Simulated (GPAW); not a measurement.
# Quasiparticle gap of CaC2 (C2/m) in GPAW

Aim: the G0W0 gap of CaC2 (C2/m) on LDA, step by step.

Main program and level: GPAW 26.7.0; LDA and many-body steps on it, plane waves.

## 1. Starting point

It takes space group C2/m (No. 12, monoclinic). The conventional cell has a = 7.158 Å, b = 3.831 Å, c = 7.416 Å, α = 90.00°, β = 106.97°, γ = 90.00°. Nearest to Ca lie 9 C at 2.57 to 2.92 Å. C has 1 C at 1.25 Å and 4 Ca at 2.61 to 2.77 Å nearest. Nearest to C lie 1 C at 1.25 Å and 5 Ca at 2.57 to 2.92 Å. Farther neighbours are not listed.

Structure file:

```cif
data_structure
_symmetry_space_group_name_H-M 'C2/m'
_symmetry_Int_Tables_number 12
_cell_length_a 7.1578
_cell_length_b 3.8306
_cell_length_c 7.4158
_cell_angle_alpha 90.000
_cell_angle_beta 106.968
_cell_angle_gamma 90.000
_cell_volume 194.48
loop_
_atom_site_label
_atom_site_type_symbol
_atom_site_symmetry_multiplicity
_atom_site_Wyckoff_symbol
_atom_site_fract_x
_atom_site_fract_y
_atom_site_fract_z
_atom_site_occupancy
Ca1 Ca 4 i 0.79741 0.00000 0.75351 1
C1 C 4 i 0.57922 0.50000 0.56431 1
C2 C 4 i 0.95186 0.50000 0.05825 1
```

The cell and positions are those that the Materials Project relaxed with its own functionals (PBE, PBE+U or r2SCAN), kept fixed.

## 2. Ground state

This step: GPAW 26.7.0; DFT, LDA, plane waves, PAW.

The ground-state density comes first.

The input, run.py:

```python
import json
import numpy as np
from gpaw.mpi import world
from ase import Atoms
from gpaw import GPAW, PW, FermiDirac

atoms = Atoms(['Ca', 'Ca', 'C', 'C', 'C', 'C'],
    cell=[[3.5788989333, -1.9152936250, 0.0000000000],
      [3.5788989333, 1.9152936250, 0.0000000000],
      [-2.1642492833, 0.0000000000, 7.0929296546]],
    scaled_positions=[[0.7974093300, 0.7974093300, 0.7535103500],
      [0.2025906700, 0.2025906700, 0.2464896500],
      [0.0792224300, 0.0792224300, 0.5643075300],
      [0.9207775700, 0.9207775700, 0.4356924700],
      [0.4518578900, 0.4518578900, 0.0582502100],
      [0.5481421100, 0.5481421100, 0.9417497900]],
    pbc=(True, True, True))
calc = GPAW(mode=PW(600),
    xc='LDA',
    kpts={'size': (8, 8, 4), 'gamma': True},
    occupations=FermiDirac(0.001),
    nbands=-9,
    convergence={'density': 1e-6, 'bands': -3},
    maxiter=100,
    txt='gs.txt')
atoms.calc = calc
res = {'energy': atoms.get_potential_energy()}
kpts = calc.get_ibz_k_points()
res['kpts'] = kpts
res['eigenvalues'] = [calc.get_eigenvalues(kpt=k) for k in range(len(kpts))]
res['n_electrons'] = calc.get_number_of_electrons()
calc.write('gs.gpw')

if world.rank == 0:
    with open('result.json', 'w') as f:
        json.dump(res, f, default=lambda x: x.tolist())
```

Command:

```sh
$ mpirun -n 4 gpaw python run.py
```

The log of the run:

```text
__  _  _
 | _ |_)|_||  |
 |__||  | ||/\| - 26.7.0

Input parameters:
  mode=PW(ecut=600.0),
  convergence={'density': 1e-06, 'bands': -3},
  kpts=MonkhorstPack(size=(8, 8, 4), gamma=True),
  maxiter=100,
  nbands=-9,
  occupations=Occupations(name='fermi-dirac', width=0.001, fixmagmom=False),
  xc=XC(name='LDA')
  [... matrices ...]
Diagonalizing LCAO Hamiltonian
Converting LCAO to pw mode

             C
                  Ca

       C
                      C

           Ca
                C

Atoms  # Å, Bohr magnetons
|   | symbol |         x |         y |        z |    initial magnetic moments |
| 0 |     Ca |  4.076911 | -0.000000 | 5.344596 | ( 0.0000,  0.0000,  0.0000) |
| 1 |     Ca |  0.916638 |  0.000000 | 1.748334 | ( 0.0000,  0.0000,  0.0000) |
| 2 |      C | -0.654244 | -0.000000 | 4.002594 | ( 0.0000,  0.0000,  0.0000) |
| 3 |      C |  5.647793 | -0.000000 | 3.090336 | ( 0.0000,  0.0000,  0.0000) |
| 4 |      C |  3.108239 |  0.000000 | 0.413165 | ( 0.0000,  0.0000,  0.0000) |
| 5 |      C |  1.885309 |  0.000000 | 6.679765 | ( 0.0000,  0.0000,  0.0000) |

Unit cell  # Å
| periodic |         x |         y |        z |  lengths |     angles |
|      yes |  3.578899 | -1.915294 | 0.000000 | 4.059171 | 104.910737 |
|      yes |  3.578899 |  1.915294 | 0.000000 | 4.059171 | 104.910737 |
|      yes | -2.164249 |  0.000000 | 7.092930 | 7.415769 |  56.308067 |

Number of symmetries: 4
Symmetry operations  # r_c * U_cc + t_c -> r_c
|   | kind |            matrix            |
| 0 |  E   |  1, 0, 0,  0, 1, 0,  0, 0, 1 |
| 1 |  σ   |  0, 1, 0,  1, 0, 0,  0, 0, 1 |
| 2 |  C2  |  0,-1, 0, -1, 0, 0,  0, 0,-1 |
| 3 |  i   | -1, 0, 0,  0,-1, 0,  0, 0,-1 |

BZ-sampling:
  Number of BZ points: 256
  Number of IBZ points: 78

  Monkhorst-Pack size: [8, 8, 4]
  Monkhorst-Pack shift: [0.0625, 0.0625, 0.125]

K-points  # in reciprocal-cell coordinates
|     |                                coordinates |     weight |
|   0 | (  0.00000000,   0.00000000,   0.00000000) | 0.00390625 |
|   1 | (  0.00000000,   0.00000000,   0.25000000) | 0.00781250 |
|   2 | (  0.00000000,   0.00000000,   0.50000000) | 0.00390625 |
|   3 | (  0.12500000,  -0.12500000,   0.00000000) | 0.00781250 |
|   4 | (  0.12500000,  -0.12500000,   0.25000000) | 0.01562500 |
|   5 | (  0.12500000,  -0.12500000,   0.50000000) | 0.00781250 |
|   6 | (  0.12500000,   0.00000000,  -0.25000000) | 0.01562500 |
|   7 | (  0.12500000,   0.00000000,   0.00000000) | 0.01562500 |
|   8 | (  0.12500000,   0.00000000,   0.25000000) | 0.01562500 |
|   9 | (  0.12500000,   0.00000000,   0.50000000) | 0.01562500 |
| ... |                                            |            |
|  77 | (  0.50000000,   0.50000000,   0.50000000) | 0.00390625 |

Plane wave coefficients: 3265
Cutoff: 600.0 eV

Spin-components: 1 (collinear spins)
Bands:           27
Projectors:      30
Spin-degeneracy: 2
Datatype:        complex128

  Storage: CPU
  Wave functions: 109_545_696 bytes (27_386_424 per core)
  Projectors: 101_431_200 bytes (25_357_800 per core)
  [... matrices ...]
Parallelization:
  kpt:    4
  domain: 1
  band:   1

Density:
  Valence electrons: 36.0
  Components: 1
  Grid points: [24 24 42]
  Charge: 0.0  # |e|

Potential:
  Grid points: [24 24 42]

species:
  Ca:
    name:    Calcium
    Z:       20.0
    valence: 10
    core:    10
    charge:  0.0  # [|e|]
    compensation charges:
      type: gauss
      rc: 0.37  # [Å]
      lmax: 2
    cutoffs:
      filter: 2.10  # [Å]
      core: 1.17  # [Å]
    projectors
    | kind |    occ | energy [eV] | rcut [Å] |
    |   3s |  2.000 |     -46.826 |    1.175 |
    |   4s |  2.000 |      -3.864 |    1.175 |
    |   3p |  6.000 |     -27.986 |    1.154 |
    |    p |        |      -0.774 |    1.154 |
    |    d |        |       0.000 |    0.937 |

    Using partial waves for Ca as LCAO basis

  C:
    name:    Carbon
    Z:       6.0
    valence: 4
    core:    2
    charge:  0.0  # [|e|]
    compensation charges:
      type: gauss
      rc: 0.20  # [Å]
      lmax: 2
    cutoffs:
      filter: 1.14  # [Å]
      core: 1.14  # [Å]
    projectors
    | kind |    occ | energy [eV] | rcut [Å] |
    |   2s |  2.000 |     -13.639 |    0.635 |
    |   2p |  2.000 |      -5.414 |    0.635 |
    |    s |        |      13.573 |    0.635 |
    |    p |        |      21.797 |    0.635 |
    |    d |        |       0.000 |    0.635 |

    Using partial waves for C as LCAO basis

Reference energy: -41008.035860  # eV

eigensolver:
  PPCG
  Converge bands: -3
  niter=2

density mixing:
  MSR1-Mixer
  Pratt-step length: 0.05
  Maximum mixing coefficient: 0.75
  Old densities: 10
  SVD Regularization: 0.005
  Good broyden scale: 1.0
  Trust region scale: 1.0
  Backstep threshold: 4.0
  History deletion threshold: 6.0
  Fourier metric: weight=20.0, sigma=0.015

occupation numbers:
  Fermi-Dirac:
    width: 0.0010  # eV

poisson solver:
  ecut: 4800.0  # eV

xc functional:
  name: None

Initialization done in: 1.829 s

convergence criteria:
- Maximum integral of absolute [dens]ity change: 1e-06 electrons / valence electron
- Maximum [total energy] change in last 3 cyles: 0.0005 eV / valence electron
- Maximum integral of absolute [eigenst]ate change: 4e-08 eV^2 / valence electron
maximum number of iterations: 100

SCF iterations
|iter     |     time |      energy | eigst |  dens |
|iter:   1|  |  -49.260691 | +0.83 |       |
|iter:   2|  |  -48.318639 | +0.15 | -0.89 |
|iter:   3|  |  -44.568305 | +0.14 | -0.94 |
|iter:   4|  |  -44.559081 | -0.77 | -1.62 |
|iter:   5|  |  -44.558242c| -1.26 | -2.00 |
|iter:   6|  |  -44.558271c| -1.52 | -2.86 |
|iter:   7|  |  -44.558295c| -2.01 | -3.19 |
|iter:   8|  |  -44.558295c| -2.60 | -3.83 |
|iter:   9|  |  -44.558295c| -3.15 | -4.42 |
|iter:  10|  |  -44.558295c| -3.17 | -5.12 |
|iter:  11|  |  -44.558295c| -3.68 | -5.75 |
|iter:  12|  |  -44.558295c| -3.96 | -6.43c|
|iter:  13|  |  -44.558295c| -4.22 | -7.11c|
|iter:  14|  |  -44.558295c| -4.54 | -7.65c|
|iter:  15|  |  -44.558295c| -4.76 | -8.54c|
|iter:  16|  |  -44.558295c| -4.90 | -9.13c|
|iter:  17|  |  -44.558295c| -5.07 | -9.75c|
|iter:  18|  |  -44.558295c| -5.24 |-10.43c|
|iter:  19|  |  -44.558295c| -5.90 |-10.91c|
|iter:  20|  |  -44.558295c| -6.36 |-11.69c|
|iter:  21|  |  -44.558295c| -6.54 |-12.27c|
|iter:  22|  |  -44.558295c| -6.72 |-12.69c|
|iter:  23|  |  -44.558295c| -6.74 |-13.11c|
|iter:  24|  |  -44.558295c| -6.81 |-13.41c|
|iter:  25|  |  -44.558295c| -6.90 |-13.75c|
|iter:  26|  |  -44.558295c| -6.95 |-14.05c|
|iter:  27|  |  -44.558295c| -7.03 |-14.38c|
|iter:  28|  |  -44.558295c| -7.11 |-14.40c|
|iter:  29|  |  -44.558295c| -7.18 |-14.48c|
|iter:  30|  |  -44.558295c| -7.25 |-14.64c|
|iter:  31|  |  -44.558295c| -7.31 |-14.88c|
|iter:  32|  |  -44.558295c| -7.39 |-15.01c|
|iter:  33|  |  -44.558295c| -7.46c|-15.10c|

Converged in 33 steps
SCF loop duration: 91.277 s (2.766 s/step)
Energy contributions relative to reference atoms: (reference = -41008.035860)
  [... matrices ...]
Energy contributions:
  Kinetic:          34.781217
  Coulomb:         -32.638384
  Zero:             -1.147607
  External:          0.000000
  Xc:              -45.553520
  Entropy:          -0.000000
  Spinorbit:         0.000000
  ----------------------------
  Free energy:     -44.558295
  Extrapolated:    -44.558295

dipole moment: (0.000006, -0.000000, 0.000008)  # |e|*Ang

Fermi level: 3.228
Eigenvalues  # (at kpt = [0.000, 0.000, 0.000])
| band index |      eig [eV] | occ [0-2] |
|          0 |       -35.744 |     2.000 |
|        ... |               |           |
|         10 |        -1.734 |     2.000 |
|         11 |         0.184 |     2.000 |
|         12 |         0.281 |     2.000 |
|         13 |         1.186 |     2.000 |
|         14 |         1.416 |     2.000 |
|         15 |         1.524 |     2.000 |
|         16 |         1.805 |     2.000 |
|         17 |         1.962 |     2.000 |
|         18 |         5.311 |     0.000 |
[...]
|         22 |         7.688 |     0.000 |
|         23 |         8.360 |     0.000 |
|         24 |         8.733 |     0.000 |
|         25 |         8.940 |     0.000 |
|         26 |         9.080 |     0.000 |

Gap: 2.120 eV
Transition (v -> c):
  (s=0, k=56, n=17, [0.38, 0.38, -0.25]) -> (s=0, k=62, n=18, [0.50, 0.00, 0.50])
Direct/indirect transitions are different
Direct gap: 2.634 eV
Transition at: (s=0, k=62, n=17, [0.50, 0.00, 0.50])
# Writing to gs.gpw (mode='')
  [... matrices ...]
```

Elapsed: 95 s, on 4 MPI ranks of Arm Neoverse V1, shared host; peak memory 0.88 GiB; 6.3 min of CPU time.

Numbers from this step:

```
total energy               : -44.56 eV
gap                        : 2.120 eV
k of the valence top       : 0.375, 0.375, -0.25
k of the conduction bottom : 0.5, 0, 0.5
least direct gap           : 2.634 eV
```

The gap is indirect, with the least direct gap 0.51 eV higher.

## 3. Bands along the symmetry lines

Levels along a band path, at the cheap level, show where the edges lie and whether the meshes to come will hold them.

The input, run.py:

```python
import json
import numpy as np
from gpaw.mpi import world
from gpaw import GPAW

path = [[0.000000, 0.000000, 0.000000],
    [-0.041033, 0.041033, 0.000000],
    [-0.082066, 0.082066, 0.000000],
    [-0.123100, 0.123100, 0.000000],
    [-0.164133, 0.164133, 0.000000],
    [-0.205166, 0.205166, 0.000000],
    [-0.246199, 0.246199, 0.000000],
    [-0.287233, 0.287233, 0.000000],
    [-0.328266, 0.328266, -0.000000],
    [-0.671734, -0.328266, 0.000000],
    [-0.650267, -0.349733, 0.000000],
    [-0.628801, -0.371199, 0.000000],
    [-0.607334, -0.392666, 0.000000],
    [-0.585867, -0.414133, 0.000000],
    [-0.564400, -0.435600, 0.000000],
    [-0.542934, -0.457066, 0.000000],
    [-0.521467, -0.478533, 0.000000],
    [-0.500000, -0.500000, 0.000000],
    [-0.437500, -0.437500, 0.000000],
    [-0.375000, -0.375000, 0.000000],
    [-0.312500, -0.312500, 0.000000],
    [-0.250000, -0.250000, 0.000000],
    [-0.187500, -0.187500, 0.000000],
    [-0.125000, -0.125000, 0.000000],
    [-0.062500, -0.062500, 0.000000],
    [0.000000, 0.000000, 0.000000],
    [-0.062500, -0.062500, 0.062500],
    [-0.125000, -0.125000, 0.125000],
    [-0.187500, -0.187500, 0.187500],
    [-0.250000, -0.250000, 0.250000],
    [-0.312500, -0.312500, 0.312500],
    [-0.375000, -0.375000, 0.375000],
    [-0.437500, -0.437500, 0.437500],
    [-0.500000, -0.500000, 0.500000],
    [-0.524223, -0.475777, 0.500000],
    [-0.548445, -0.451555, 0.500000],
    [-0.572668, -0.427332, 0.500000],
    [-0.596890, -0.403110, 0.500000],
    [-0.621113, -0.378887, 0.500000],
    [-0.645336, -0.354664, 0.500000],
    [-0.669558, -0.330442, 0.500000],
    [-0.693781, -0.306219, 0.500000],
    [-0.306219, 0.306219, 0.500000],
    [-0.267942, 0.267942, 0.500000],
    [-0.229664, 0.229664, 0.500000],
    [-0.191387, 0.191387, 0.500000],
    [-0.153110, 0.153110, 0.500000],
    [-0.114832, 0.114832, 0.500000],
    [-0.076555, 0.076555, 0.500000],
    [-0.038277, 0.038277, 0.500000],
    [0.000000, 0.000000, 0.500000],
    [0.000000, 0.000000, 0.437500],
    [0.000000, 0.000000, 0.375000],
    [0.000000, 0.000000, 0.312500],
    [0.000000, 0.000000, 0.250000],
    [0.000000, 0.000000, 0.187500],
    [0.000000, 0.000000, 0.125000],
    [0.000000, 0.000000, 0.062500],
    [0.000000, 0.000000, 0.000000],
    [-0.500000, 0.000000, 0.500000],
    [-0.437500, 0.000000, 0.437500],
    [-0.375000, 0.000000, 0.375000],
    [-0.312500, 0.000000, 0.312500],
    [-0.250000, 0.000000, 0.250000],
    [-0.187500, 0.000000, 0.187500],
    [-0.125000, 0.000000, 0.125000],
    [-0.062500, 0.000000, 0.062500],
    [0.000000, 0.000000, 0.000000],
    [-0.062500, 0.000000, 0.000000],
    [-0.125000, 0.000000, 0.000000],
    [-0.187500, 0.000000, 0.000000],
    [-0.250000, 0.000000, 0.000000],
    [-0.312500, 0.000000, 0.000000],
    [-0.375000, 0.000000, 0.000000],
    [-0.437500, 0.000000, 0.000000],
    [-0.500000, 0.000000, -0.000000]]
calc = GPAW('gs.gpw').fixed_density(kpts=path,
    symmetry='off',
    nbands=28,
    convergence={'bands': 24},
    txt='bands.txt')
res = {}
kpts = calc.get_ibz_k_points()
res['kpts'] = kpts
res['eigenvalues'] = [calc.get_eigenvalues(kpt=k) for k in range(len(kpts))]
res['n_electrons'] = calc.get_number_of_electrons()

if world.rank == 0:
    with open('result.json', 'w') as f:
        json.dump(res, f, default=lambda x: x.tolist())
```

Command:

```sh
$ mpirun -n 4 gpaw python run.py
```

The log of the run:

```text
Diagonalizing LCAO Hamiltonian
Converting LCAO to pw mode
convergence criteria:
- Maximum integral of absolute [eigenst]ate change: 4e-08 eV^2 / valence electron
maximum number of iterations: 100

SCF iterations
|iter     |     time |      energy | eigst |  dens |
|iter:   1|  |             | +0.97 |       |
|iter:   2|  |             | +0.34 |       |
|iter:   3|  |             | -0.27 |       |
[...]
|iter:  44|  |             | -7.28 |       |
|iter:  45|  |             | -7.37 |       |
|iter:  46|  |             | -7.49c|       |
SCF steps: 46
  __  _  _
 | _ |_)|_||  |
 |__||  | ||/\| - 26.7.0

Input parameters:
  mode=PW(ecut=600.0),
  convergence={'bands': 24},
  gpts=array([24, 24, 42]),
  kpts=KPoints(kpts=array([[ 0.      ,  0.      ,  0.      ],
         [-0.041033,  0.041033,  0.      ],
         [-0.082066,  0.082066,  0.      ],
         [-0.1231  ,  0.1231  ,  0.      ],
         [-0.164133,  0.164133,  0.      ],
[...]
[-0.5644  , -0.4356  ,  0.      ],
[...]
[-0.5     , -0.5     ,  0.      ],
[...]
[ 0.      ,  0.      ,  0.      ],
[...]
[-0.076555,  0.076555,  0.5     ],
         [-0.038277,  0.038277,  0.5     ],
         [ 0.      ,  0.      ,  0.5     ],
         [ 0.      ,  0.      ,  0.4375  ],
[...]
[ 0.      ,  0.      ,  0.      ],
[...]
[ 0.      ,  0.      ,  0.      ],
[...]
[-0.375   ,  0.      ,  0.      ],
         [-0.4375  ,  0.      ,  0.      ],
         [-0.5     ,  0.      , -0.      ]])),
  maxiter=100,
  nbands=28,
  occupations=Occupations(name='fermi-dirac', width=0.001, fixmagmom=False),
  parallel={},
  symmetry=Symmetry(point_group=False, time_reversal=False),
  xc=XC(name='LDA')
```

Run time: 2 min. Hardware: 4 MPI ranks; peak memory 0.96 GiB.

Numbers from this step:

```
gap                        : 2.148 eV
k of the valence top       : -0.3125, -0.3125, 0.3125
k of the conduction bottom : -0.5, 0, 0.5
least direct gap           : 2.634 eV
```

The gap is 2.148 eV, +0.028 eV from the run before at this level.

The electronic bands at the labelled points (eV, zero at the top of the highest filled band):

| point | band 15 | band 16 | band 17 | band 18 | band 19 | band 20 | band 21 | band 22 |
| --- | --- | --- | --- | --- | --- | --- | --- | --- |
| Γ | -0.85 | -0.75 | -0.47 | -0.31 | 3.04 | 3.94 | 4.82 | 4.84 |
| halfway | -1.25 | -1.10 | -0.41 | -0.32 | 3.79 | 3.92 | 4.25 | 4.62 |
| C | -1.68 | -1.53 | -0.44 | -0.05 | 4.23 | 4.30 | 5.27 | 5.50 |
| jump to C2 | -1.68 | -1.53 | -0.44 | -0.05 | 4.23 | 4.30 | 5.27 | 5.50 |
| halfway | -1.50 | -1.24 | -0.53 | -0.06 | 4.34 | 5.07 | 5.25 | 5.60 |
| Y2 | -1.21 | -0.84 | -0.58 | -0.13 | 3.93 | 5.27 | 5.35 | 5.98 |
| halfway | -1.07 | -0.70 | -0.44 | -0.06 | 3.95 | 4.70 | 4.72 | 5.47 |
| Γ | -0.85 | -0.75 | -0.47 | -0.31 | 3.04 | 3.94 | 4.82 | 4.84 |
| halfway | -1.13 | -0.62 | -0.45 | -0.04 | 4.25 | 4.51 | 4.89 | 5.00 |
| M2 | -1.18 | -0.88 | -0.15 | -0.04 | 4.41 | 4.87 | 5.43 | 6.14 |
| halfway | -1.41 | -1.25 | -0.22 | -0.09 | 4.81 | 4.85 | 5.18 | 5.45 |
| D | -1.54 | -1.35 | -0.32 | -0.26 | 3.58 | 4.43 | 4.96 | 5.98 |
| jump to D2 | -1.54 | -1.35 | -0.32 | -0.26 | 3.58 | 4.43 | 4.96 | 5.98 |
| halfway | -1.17 | -1.07 | -0.49 | -0.28 | 2.91 | 3.63 | 4.57 | 5.70 |
| A | -0.89 | -0.59 | -0.29 | -0.26 | 3.57 | 3.90 | 4.69 | 4.73 |
| halfway | -1.01 | -0.58 | -0.43 | -0.28 | 3.21 | 4.20 | 4.43 | 4.88 |
| Γ | -0.85 | -0.75 | -0.47 | -0.31 | 3.04 | 3.94 | 4.82 | 4.84 |
| jump to L2 | -1.18 | -0.99 | -0.61 | -0.49 | 2.15 | 4.27 | 5.65 | 6.22 |
| halfway | -1.14 | -0.92 | -0.50 | -0.25 | 3.33 | 3.92 | 4.76 | 4.94 |
| Γ | -0.85 | -0.75 | -0.47 | -0.31 | 3.04 | 3.94 | 4.82 | 4.84 |
| halfway | -1.05 | -0.93 | -0.49 | -0.31 | 3.26 | 4.01 | 4.79 | 4.90 |
| V2 | -1.22 | -1.13 | -0.46 | -0.27 | 3.11 | 3.62 | 4.81 | 5.84 |

## 4. Empty states on the mesh, 4×4×2 mesh, 167 bands

The sums over transitions need many empty states on a uniform mesh; this step solves for them.

The input, run.py:

```python
import json
import numpy as np
from gpaw.mpi import world
from gpaw import GPAW

calc = GPAW('gs.gpw').fixed_density(kpts={'size': (4, 4, 2), 'gamma': True},
    nbands=194,
    convergence={'bands': 167},
    txt='nscf.txt')
calc.write('full.gpw', mode='all')
res = {}
kpts = calc.get_ibz_k_points()
res['kpts'] = kpts
res['eigenvalues'] = [calc.get_eigenvalues(kpt=k) for k in range(len(kpts))]
res['n_electrons'] = calc.get_number_of_electrons()

if world.rank == 0:
    with open('result.json', 'w') as f:
        json.dump(res, f, default=lambda x: x.tolist())
```

Command:

```sh
$ mpirun -n 4 gpaw python run.py
```

The log of the run:

```text
Diagonalizing LCAO Hamiltonian
Converting LCAO to pw mode
convergence criteria:
- Maximum integral of absolute [eigenst]ate change: 4e-08 eV^2 / valence electron
maximum number of iterations: 100

SCF iterations
|iter     |     time |      energy | eigst |  dens |
|iter:   1|  |             | +4.29 |       |
|iter:   2|  |             | +3.05 |       |
|iter:   3|  |             | +1.93 |       |
[...]
|iter:  12|  |             | -6.68 |       |
|iter:  13|  |             | -7.08 |       |
|iter:  14|  |             | -7.65c|       |
SCF steps: 14
  __  _  _
 | _ |_)|_||  |
 |__||  | ||/\| - 26.7.0

Input parameters:
  mode=PW(ecut=600.0),
  convergence={'bands': 167},
  gpts=array([24, 24, 42]),
  kpts=MonkhorstPack(size=(4, 4, 2), gamma=True),
  maxiter=100,
  nbands=194,
  occupations=Occupations(name='fermi-dirac', width=0.001, fixmagmom=False),
  parallel={},
  xc=XC(name='LDA')
# Writing to full.gpw (mode='all')
  [... matrices ...]

timing:  # [seconds]
  Total: 0.073  # ━━━━━━━━━━━━━━━━━━━━━━━━━━━━━━━━━━━━━━━━━━━━━━━━━━━━━━━━━━━
```

It took 88 s on 4 MPI ranks; peak memory 1 GiB.

This step gave:

```yaml
gap: 2.191 eV
k_of_the_valence_top: 0.5, 0.5, 0.5
k_of_the_conduction_bottom: 0.5, 0, 0.5
least_direct_gap: 2.634 eV
k_points_computed: 14
lowest_point_of_the_top_converged_band_above_the_valence_top: 67.2780 eV
```

On this mesh the gap is 2.191 eV. The earlier step found 2.120 eV, so this mesh misses an edge.

[end of part 1 of 2]

[Paths, hosts, dates, memory and timing lines, banners, echoed tables and standing remarks are left out of the program output.]

[Logs are printed without paths, hosts, clocks, repeated set-up lines and the standing remarks that a program may print on its own settings, such as how far it seeks lower states.]

[Runs of the session that timed out or met a known fault of the program may be left out.]

[Hosts, paths, dates, database ids (printed as entryN), source tags and the programs' standing remarks are cut or masked in the printed files.]
